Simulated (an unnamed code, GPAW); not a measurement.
## Preparing K2Se2O7 (C2/c) as a host crystal

Before any defect goes in: K2Se2O7 (C2/c) at rest, and how it screens a charge.

Calculated with the unnamed code; plane-wave PAW DFT, PBEsol; relaxation of the host's cell and atoms, in the first sound run; inputs show where later runs differ.

### Step 1. The starting structure

Symmetry: C2/c, No. 15, monoclinic system. The conventional cell has a = 12.829 Å, b = 7.541 Å, c = 7.490 Å, α = 90.00°, β = 93.41°, γ = 90.00°. K has 9 O at 2.73 to 3.50 Å nearest. Se has 4 O at 1.62 to 1.81 Å nearest. Nearest to O lie 1 Se at 1.63 Å and 3 K at 2.78 to 3.14 Å. O has 1 Se at 1.63 Å and 3 K at 2.73 to 2.85 Å nearest. Nearest to O lie 1 Se at 1.62 Å and 3 K at 2.83 to 3.50 Å. O has 2 Se at 1.81 Å nearest. Farther neighbours and most contacts between anions are not listed.

### Step 2. Host cell relaxation

Cell and atoms are relaxed together, until forces and stress fall under their thresholds.

cell/input.yaml reads:

```yaml
crystal:
  lattice:
    - [6.4146088, -3.7707035, 0.0]
    - [6.4146088, 3.7707035, 0.0]
    - [-0.4450417, 0.0, 7.4771857]
  atoms:
    - { symbol: K, position: [0.49904665, 0.79356785, 0.36479299] }
    - { symbol: K, position: [0.20643215, 0.50095335, 0.13520701] }
    - { symbol: K, position: [0.50095335, 0.20643215, 0.63520701] }
    - { symbol: K, position: [0.79356785, 0.49904665, 0.86479299] }
    - { symbol: Se, position: [0.92680255, 0.2852694, 0.37114594] }
    - { symbol: Se, position: [0.7147306, 0.07319745, 0.12885406] }
    - { symbol: Se, position: [0.07319745, 0.7147306, 0.62885406] }
    - { symbol: Se, position: [0.2852694, 0.92680255, 0.87114594] }
    - { symbol: O, position: [0.75516584, 0.3542453, 0.52388655] }
    - { symbol: O, position: [0.6457547, 0.24483416, 0.97611345] }
    - { symbol: O, position: [0.24483416, 0.6457547, 0.47611345] }
    - { symbol: O, position: [0.3542453, 0.75516584, 0.02388655] }
    - { symbol: O, position: [0.85893669, 0.46466858, 0.2260258] }
    - { symbol: O, position: [0.53533142, 0.14106331, 0.2739742] }
    - { symbol: O, position: [0.14106331, 0.53533142, 0.7739742] }
    - { symbol: O, position: [0.46466858, 0.85893669, 0.7260258] }
    - { symbol: O, position: [0.16392781, 0.18699329, 0.44321833] }
    - { symbol: O, position: [0.81300671, 0.83607219, 0.05678167] }
    - { symbol: O, position: [0.83607219, 0.81300671, 0.55678167] }
    - { symbol: O, position: [0.18699329, 0.16392781, 0.94321833] }
    - { symbol: O, position: [0.93522277, 0.06477723, 0.25] }
    - { symbol: O, position: [0.06477723, 0.93522277, 0.75] }
basis:
  ecutwfc: 420
  xc_grid: 2
hamiltonian:
  xc: pbesol
kpoints:
  mp_grid: { grid: [5, 5, 4] }
scf:
  occupations: { method: fixed }
  max_iter: 100
relax:
  f_tol: 0.005
  max_steps: 60
  cell: {}
output:
  forces: true
  stress: true
checkpoint:
  write: "../cell.run"
  compress: false
  write_wavefunctions: false
  write_every: 100000
```

Launch:

```
$ dft run input.yaml --threads 8 --pin off --max-ram 14131MiB --backend cpu --events-out ev --progress --plain --runs-dir out
```

Numbers of over 12 decimals in the logs are rounded to 6 here.

What it wrote:

```text
[... repeated set-up lines and file paths are left out, and long positions are rounded to six places ...]
Engine: dft, aarch64-unknown-linux-gnu
Pseudopotentials: kind: paw
Pseudopotential: K, paw, valence charge 9, recommended cutoff 420 eV (normal), K.paw
Pseudopotential: Se, paw, valence charge 16, recommended cutoff 420 eV (normal), Se.paw
Pseudopotential: O, paw, valence charge 6, recommended cutoff 420 eV (normal), O.paw
Functional definition: PBEsol
  exchange = pbesol_x
  correlation = pbesol_c
Crystal: 22 atoms, lattice volume = 361.710 Å³
Basis set: ecut = 420 eV, 7069 PW (Γ), exchange–correlation on 100×100×108 points (8 copies of the dense FFT grid, shifted against one another)
Bands: 114, of which v1, the nominal top of the filled ones, is band 92 counted from 1 (91 counted from 0)
Symmetry: 4 space group operations
Space group: C2/c (ITA 15), of the structure as read, at distance tolerance 7.1e-5 Å
k-points: 33 of 100
Non-local potential: K, projectors of the file, l = 0: 3, l = 1: 2, l = 2: 2
Non-local potential: Se, projectors of the file, l = 0: 2, l = 1: 2, l = 2: 3, l = 3: 1
Non-local potential: O, projectors of the file, l = 0: 2, l = 1: 2, l = 2: 1
PAW form: soft (Blöchl's): semilocal exchange-correlation on the pseudo side does not see the compensation charge
PAW frozen core: K, regenerated for the run's functional, and the local potential with it (the file was generated under x = pbe(κ = 0.804, μ = 0.219515), c = pbe(β = 0.066725))
PAW frozen core: Se, regenerated for the run's functional, and the local potential with it (the file was generated under x = pbe(κ = 0.804, μ = 0.219515), c = pbe(β = 0.066725))
PAW frozen core: O, regenerated for the run's functional, and the local potential with it (the file was generated under x = pbe(κ = 0.804, μ = 0.219515), c = pbe(β = 0.066725))
PAW one-centre angular grid: K, 110 points (default); XC on 64 Gauss nodes
PAW one-centre angular grid: Se, 590 points (default); XC on 64 Gauss nodes
PAW one-centre angular grid: O, 110 points (default); XC on 64 Gauss nodes
Initial density: superposition of atomic densities (neutral atoms: chi_scale 0, normalization atom), corrected by the library's trained network
Initial wavefunctions: pseudopotential atomic-orbital guess
Functional: x = pbesol(κ = 0.804, μ = 0.123457), c = pbesol(β = 0.046)
SCF iter   1: F=—  HF=-35602.696669 eV  |F-HF|=—  |Δ(HF+E_count)|=         —  Δρ=9.97e-3  dr2=2.85e-1  ethr=1.77e-3  ⟨swp⟩=4.0  Hψ=12953  notcnv=0  defer=658
preconditioner: auto → Resta (q_TF=auto, 2.438 Å⁻¹)  ε∞=3.3  [insulator: Δε(μ)=3.228 eV  Ē_g=14.932 eV  n_scr=78 (ndim 8)  ℏωp=22.8 eV  f_vac=0.159  ε∞_Penn≈3.3]
SCF iter   2: F=—  HF=-35602.621478 eV  |F-HF|=—  |Δ(HF+E_count)|=   7.52e-2  Δρ=1.90e-3  dr2=9.48e-3  ethr=1.55e-4  ⟨swp⟩=3.0  Hψ=5966  notcnv=0  defer=660
SCF iter   3: F=—  HF=-35602.620648 eV  |F-HF|=—  |Δ(HF+E_count)|=   8.30e-4  Δρ=8.30e-4  dr2=2.18e-3  ethr=5.15e-6  ⟨swp⟩=2.0  Hψ=6270  notcnv=0  defer=660
SCF iter   4: F=—  HF=-35602.621333 eV  |F-HF|=—  |Δ(HF+E_count)|=   6.85e-4  Δρ=4.86e-4  dr2=7.66e-4  ethr=1.18e-6  ⟨swp⟩=2.0  Hψ=4746  notcnv=0  defer=660
SCF iter   5: F=—  HF=-35602.621400 eV  |F-HF|=—  |Δ(HF+E_count)|=   6.66e-5  Δρ=1.46e-4  dr2=8.42e-5  ethr=4.16e-7  ⟨swp⟩=2.0  Hψ=5346  notcnv=0  defer=660
SCF iter   6: F=—  HF=-35602.621039 eV  |F-HF|=—  |Δ(HF+E_count)|=   3.61e-4  Δρ=5.01e-5  dr2=8.81e-6  ethr=4.58e-8  ⟨swp⟩=2.0  Hψ=4440  notcnv=0  defer=594
SCF iter   7: F=—  HF=-35602.621054 eV  |F-HF|=—  |Δ(HF+E_count)|=   1.56e-5  Δρ=3.20e-5  dr2=3.30e-6  ethr=4.79e-9  ⟨swp⟩=2.0  Hψ=5412  notcnv=0  defer=594
SCF iter   8: F=—  HF=-35602.621054 eV  |F-HF|=—  |Δ(HF+E_count)|=   3.03e-7  Δρ=8.92e-6  dr2=2.76e-7  ethr=1.79e-9  ⟨swp⟩=2.0  Hψ=5214  notcnv=0  defer=594
SCF iter   9: F=-35602.621055 eV  HF=-35602.621055 eV  |F-HF|=3.04e-8  |Δ(HF+E_count)|=   3.66e-7  Δρ=1.98e-6  dr2=1.85e-8  ethr=5.43e-11  ⟨swp⟩=4.0  Hψ=11061  notcnv=0
SCF 1 converged in 9 iterations: F = -35602.621055 eV  dr2 = 1.85e-8
  greatest PAW one-centre occupation: 1.000 electrons in one spin orbital (limit 2), on the Se atom at site 6 (counted from 0), in its partial waves of l = 2
relax step   1: F+E_penalty+E_count = -35602.62105488 eV  Δ(F+E_penalty+E_count) = +0.000e0 eV  max|allowed force component| = 2.011e-1 eV/Å  Δτ_max = 0.0000 Å  P = +0.703 GPa  Ω = 361.710 Å³  (9 SCF iters, dr2 threshold 1.00e-7 eV, accepted)
[... the SCF cycles and remarks between the steps are left out from here to the last step ...]
relax step   2: F+E_penalty+E_count = -35602.61497982 eV  Δ(F+E_penalty+E_count) = +6.075e-3 eV  max|allowed force component| = 1.052e-1 eV/Å  Δτ_max = 0.0235 Å  P = +0.186 GPa  Ω = 366.103 Å³  energy of the carried Pulay correction = -1.427e-2 eV  (8 SCF iters, dr2 threshold 2.20e-6 eV, accepted)
relax step   3: F+E_penalty+E_count = -35602.62053547 eV  Δ(F+E_penalty+E_count) = -5.556e-3 eV  max|allowed force component| = 3.201e-2 eV/Å  Δτ_max = 0.0129 Å  P = +0.003 GPa  Ω = 365.321 Å³  energy of the carried Pulay correction = -1.174e-2 eV  (6 SCF iters, dr2 threshold 6.92e-7 eV, accepted)
relax step   4: F+E_penalty+E_count = -35602.62229382 eV  Δ(F+E_penalty+E_count) = -1.758e-3 eV  max|allowed force component| = 1.523e-2 eV/Å  Δτ_max = 0.0082 Å  P = -0.020 GPa  Ω = 364.894 Å³  energy of the carried Pulay correction = -1.036e-2 eV  (7 SCF iters, dr2 threshold 6.40e-8 eV, accepted)
relax step   5: F+E_penalty+E_count = -35602.62242605 eV  Δ(F+E_penalty+E_count) = -1.322e-4 eV  max|allowed force component| = 8.095e-3 eV/Å  Δτ_max = 0.0031 Å  P = -0.014 GPa  Ω = 364.896 Å³  energy of the carried Pulay correction = -1.037e-2 eV  (8 SCF iters, dr2 threshold 1.45e-8 eV, accepted)
relax step   6: F+E_penalty+E_count = -35602.62245267 eV  Δ(F+E_penalty+E_count) = -2.662e-5 eV  max|allowed force component| = 5.882e-3 eV/Å  Δτ_max = 0.0027 Å  P = -0.002 GPa  Ω = 364.902 Å³  energy of the carried Pulay correction = -1.039e-2 eV  (8 SCF iters, dr2 threshold 4.10e-9 eV, accepted)
relax step   7: F+E_penalty+E_count = -35602.62230807 eV  Δ(F+E_penalty+E_count) = +1.446e-4 eV  max|allowed force component| = 6.258e-2 eV/Å  Δτ_max = 0.0029 Å  P = -0.006 GPa  Ω = 364.893 Å³  energy of the carried Pulay correction = -1.036e-2 eV  (8 SCF iters, dr2 threshold 2.16e-9 eV, rejected (line search))
relax step   8: F+E_penalty+E_count = -35602.62250540 eV  Δ(F+E_penalty+E_count) = -5.273e-5 eV  max|allowed force component| = 7.294e-4 eV/Å  Δτ_max = 0.0014 Å  P = +0.000 GPa  Ω = 364.890 Å³  energy of the carried Pulay correction = -1.035e-2 eV  (9 SCF iters, accepted)
relax step   9: F+E_penalty+E_count = -35602.63367076 eV  Δ(F+E_penalty+E_count) = -1.117e-2 eV  max|allowed force component| = 1.008e-3 eV/Å  Δτ_max = 0.0000 Å  P = +0.048 GPa  Ω = 364.890 Å³  stress off target by 8.43e-2 GPa  SCF on the basis re-selected at this cell (its energy is not comparable with the rows above)  (7 SCF iters)
relax step  10: F+E_penalty+E_count = -35602.63091986 eV  Δ(F+E_penalty+E_count) = +2.751e-3 eV  max|allowed force component| = 4.016e-3 eV/Å  Δτ_max = 0.0038 Å  P = -0.014 GPa  Ω = 365.782 Å³  energy of the carried Pulay correction = -2.921e-3 eV  (8 SCF iters, dr2 threshold 1.78e-8 eV, accepted)
Basis set: ecut = 420 eV, 7163 PW (Γ), exchange–correlation on 108×108×108 points (8 copies of the dense FFT grid, shifted against one another)
iter 1 solved again at ethr=1.17e-8 eV; its pass at ethr=3.10e-3 eV (dr2=2.15e-5 eV) is discarded
SCF iter   1: F=—  HF=-35602.632802 eV  |F-HF|=—  |Δ(HF+E_count)|=         —  Δρ=1.10e-4  dr2=1.16e-6  ethr=1.17e-8  ⟨swp⟩=3.0  Hψ=22754  notcnv=0  defer=660
SCF iter   2: F=—  HF=-35602.633593 eV  |F-HF|=—  |Δ(HF+E_count)|=   7.91e-4  Δρ=5.54e-5  dr2=3.09e-7  ethr=6.31e-10  ⟨swp⟩=2.0  Hψ=5544  notcnv=0  defer=654
SCF iter   3: F=—  HF=-35602.633840 eV  |F-HF|=—  |Δ(HF+E_count)|=   2.47e-4  Δρ=1.13e-5  dr2=7.59e-8  ethr=1.68e-10  ⟨swp⟩=2.0  Hψ=5214  notcnv=0  defer=654
SCF iter   4: F=—  HF=-35602.633849 eV  |F-HF|=—  |Δ(HF+E_count)|=   8.64e-6  Δρ=1.19e-6  dr2=3.14e-9  ethr=4.12e-11  ⟨swp⟩=2.0  Hψ=5214  notcnv=0  defer=654
SCF iter   5: F=—  HF=-35602.633849 eV  |F-HF|=—  |Δ(HF+E_count)|=   2.41e-8  Δρ=3.13e-7  dr2=3.21e-10  ethr=1.71e-12  ⟨swp⟩=2.0  Hψ=5280  notcnv=0  defer=654
SCF iter   6: F=-35602.633849 eV  HF=-35602.633849 eV  |F-HF|=1.31e-10  |Δ(HF+E_count)|=  6.55e-10  Δρ=1.13e-7  dr2=5.98e-11  ethr=1.00e-12  ⟨swp⟩=4.0  Hψ=10692  notcnv=0
SCF 11 converged in 6 iterations: F = -35602.633849 eV  dr2 = 5.98e-11
relax step  11: F+E_penalty+E_count = -35602.63384865 eV  Δ(F+E_penalty+E_count) = -2.929e-3 eV  max|allowed force component| = 4.008e-3 eV/Å  Δτ_max = 0.0000 Å  P = -0.008 GPa  Ω = 365.782 Å³  stress off target by 1.54e-2 GPa  SCF on the basis re-selected at this cell (its energy is not comparable with the rows above)  (6 SCF iters)
basis re-selected at this cell: Δ(F+E_penalty+E_count) = -2.929e-3 eV, ΔP = +0.007 GPa vs the last step (what re-selecting the basis moved, of the pressure what is left beyond the Pulay correction that the steps carried, after the strain that the cell walked [...]
SCF converged after 6 iterations
Free energy (F): -35602.633849 eV
Harris-Foulkes:  -35602.633849 eV  (|F-HF|=1.31e-10)
Internal energy: -35602.633849 eV  (E = F + TS)
E sigma→0 (E₀):  -35602.633849 eV
Fermi energy:    2.659997 eV
--- Per-component energies (eV) ---
  E_band       = -2688.498283
  E_kinetic    = 3920.963933
  E_local      = -21762.375536  (includes V_loc(G=0)·N_el)
  E_nonlocal   = -1593.011112
  E_hartree    = 9444.814461
  E_xc         = -1956.097627
  E_vxc        = -2341.948168  (∫ρ·V_xc dr)
  E_paw        = -12682.786509  (= ΣΔE_a)
  E_vpaw       = 198.211390  (= ΣTr[D̂ρ^β])
  E_aug_tail   = 0.031576  (compensation charges beyond the density's cutoff)
  E_ewald      = -10979.132407
  E_core_change = 4.959373  (= ΣΔE_core)
  E_smearing   = -0.000000  (= −TS)
  E_closure    = -0.000000  (closes the sum)
  Σ components = -35602.633849   (vs F -35602.633849, Δ=0.00e0)
--- Forces (eV/Å), atoms counted from 1 ---
  atom   1  K     -0.00156689     0.00026942    -0.00101454
  atom   2  K      0.00156689     0.00026942     0.00101454
  atom   3  K      0.00156689    -0.00026942     0.00101454
  atom   4  K     -0.00156689    -0.00026942    -0.00101454
  atom   5  Se    -0.00341193    -0.00038283     0.00017395
  atom   6  Se     0.00341193    -0.00038283    -0.00017395
  atom   7  Se     0.00341193     0.00038283    -0.00017395
  atom   8  Se    -0.00341193     0.00038283     0.00017395
  atom   9  O      0.00130488    -0.00027285    -0.00160283
  atom  10  O     -0.00130488    -0.00027285     0.00160283
  atom  11  O     -0.00130488     0.00027285     0.00160283
  atom  12  O      0.00130488     0.00027285    -0.00160283
  atom  13  O      0.00086996     0.00076924    -0.00088298
  atom  14  O     -0.00086996     0.00076924     0.00088298
  atom  15  O     -0.00086996    -0.00076924     0.00088298
  atom  16  O      0.00086996    -0.00076924    -0.00088298
  atom  17  O      0.00048972    -0.00189073    -0.00105687
  atom  18  O     -0.00048972    -0.00189073     0.00105687
  atom  19  O     -0.00048972     0.00189073     0.00105687
  atom  20  O      0.00048972     0.00189073    -0.00105687
  atom  21  O      0.00000000     0.00400751    -0.00000000
  atom  22  O     -0.00000000    -0.00400751     0.00000000
  max |Σ_I F_I| component: 1.30e-18 eV/Å
--- Stress (GPa, compression-positive) ---
        0.002936       0.000000       0.007949
        0.000000      -0.013874      -0.000000
        0.007949      -0.000000      -0.011904
  P = ⅓ Tr σ = -0.0076 GPa (-0.076 kbar)
--- Relaxed structure (9 steps of the walk, 8 accepted, 2 SCFs on fresh bases) ---
  F+E_penalty+E_count = -35602.63384865 eV   max|allowed force component| = 4.008e-3 eV/Å   (the final SCF, on the basis selected at the relaxed cell)
  cell:  # Å, volume = 365.7821 Å³
    - [6.463911, -3.776857, 0.013693]
    - [6.463911, 3.776857, 0.013693]
    - [-0.432501, 0.0, 7.490545]
  atoms:
    - { symbol: K, position: [0.496464, 0.793644, 0.365791] }
    - { symbol: K, position: [0.206356, 0.503536, 0.134209] }
    - { symbol: K, position: [0.503536, 0.206356, 0.634209] }
    - { symbol: K, position: [0.793644, 0.496464, 0.865791] }
    - { symbol: Se, position: [0.925472, 0.286760, 0.370780] }
    - { symbol: Se, position: [0.713240, 0.074528, 0.129220] }
    - { symbol: Se, position: [0.074528, 0.713240, 0.629220] }
    - { symbol: Se, position: [0.286760, 0.925472, 0.870780] }
    - { symbol: O, position: [0.751947, 0.359198, 0.522501] }
    - { symbol: O, position: [0.640802, 0.248053, 0.977499] }
    - { symbol: O, position: [0.248053, 0.640802, 0.477499] }
    - { symbol: O, position: [0.359198, 0.751947, 0.022501] }
    - { symbol: O, position: [0.861171, 0.465958, 0.225898] }
    - { symbol: O, position: [0.534042, 0.138829, 0.274102] }
    - { symbol: O, position: [0.138829, 0.534042, 0.774102] }
    - { symbol: O, position: [0.465958, 0.861171, 0.725898] }
    - { symbol: O, position: [0.161627, 0.184647, 0.444030] }
    - { symbol: O, position: [0.815353, 0.838373, 0.055970] }
    - { symbol: O, position: [0.838373, 0.815353, 0.555970] }
    - { symbol: O, position: [0.184647, 0.161627, 0.944030] }
    - { symbol: O, position: [0.933575, 0.066425, 0.25] }
    - { symbol: O, position: [0.066425, 0.933575, 0.75] }
```

Run time: 2 min. Hardware: 8 threads of Arm Neoverse V2, shared host; peak memory 2.4 GiB; 16 min of CPU time.

Relaxation path:

| step | energy less that of the first step (eV) | largest force component (eV/Å) | pressure (GPa) | volume (Å³) |
| --- | --- | --- | --- | --- |
| 1 | 0.0000 | 0.2011 | 0.70 | 361.71 |
| 2 | 0.0061 | 0.1052 | 0.19 | 366.10 |
| 3 | 0.0005 | 0.0320 | 0.00 | 365.32 |
| 4 | -0.0012 | 0.0152 | -0.02 | 364.89 |
| 5 | -0.0014 | 0.0081 | -0.01 | 364.90 |
| 6 | -0.0014 | 0.0059 | 0.00 | 364.90 |
| 7 | -0.0013 | 0.0626 | -0.01 | 364.89 |
| 8 | -0.0014 | 0.0007 | 0.00 | 364.89 |
| 9 | -0.0126 | 0.0010 | 0.05 | 364.89 |
| 10 | -0.0099 | 0.0040 | -0.01 | 365.78 |
| 11* | -0.0128 | 0.0040 | -0.01 | 365.78 |

Relaxation steps marked * repeat the geometry before them on a plane-wave basis chosen anew for their cell, so energy and pressure can jump there. The log counts 2 steps on a newly chosen plane-wave basis, not all of them marked here; energy and pressure can jump at such steps. Relaxation step 7 was tried and not accepted.

Forces are held to the 4 operations that the run works with; a distortion that breaks them can't arise in this run.

| cell as run | before | after | change |
| --- | --- | --- | --- |
| a (Å) | 7.441 | 7.486 | +0.6 % |
| b (Å) | 7.441 | 7.486 | +0.6 % |
| c (Å) | 7.490 | 7.503 | +0.2 % |
| α (°) | 92.94 | 92.75 | -0.2 % |
| β (°) | 92.94 | 92.75 | -0.2 % |
| γ (°) | 60.90 | 60.60 | -0.5 % |
| volume (Å³/atom) | 16.44 | 16.63 | +1.1 % |

The atoms that moved most (Å, as changes of fractional coordinates times the final cell):

| atom | dx | dy | dz | length |
| --- | --- | --- | --- | --- |
| O9 | 0.012 | 0.031 | -0.010 | 0.035 |
| O12 | 0.012 | -0.031 | -0.010 | 0.035 |
| O11 | -0.012 | -0.031 | 0.010 | 0.035 |
| O10 | -0.012 | 0.031 | 0.010 | 0.035 |
| O20 | -0.030 | 0.000 | 0.006 | 0.031 |
| O19 | 0.030 | 0.000 | -0.006 | 0.031 |
| O17 | -0.030 | 0.000 | 0.006 | 0.031 |
| O18 | 0.030 | 0.000 | -0.006 | 0.031 |

Numbers from this step:

```yaml
pressure: -0.007614 GPa
```

The relaxation ends with a largest force component of 0.0040 eV/Å and a pressure of -0.01 GPa.

(Part 1 of 3 ends here.)

[Logs are printed without paths, hosts, clocks, repeated set-up lines and the standing remarks that a program may print on its own settings, such as how far it seeks lower states.]

[Hosts, paths, dates, database ids (printed as entryN), source tags and the programs' standing remarks are cut or masked in the printed files.]

[Runs of the host that timed out are not shown.]

[For some hosts the program warned that the k-mesh of the response run may be too coarse for force constants and the static dielectric constant; such warnings are not always shown.]
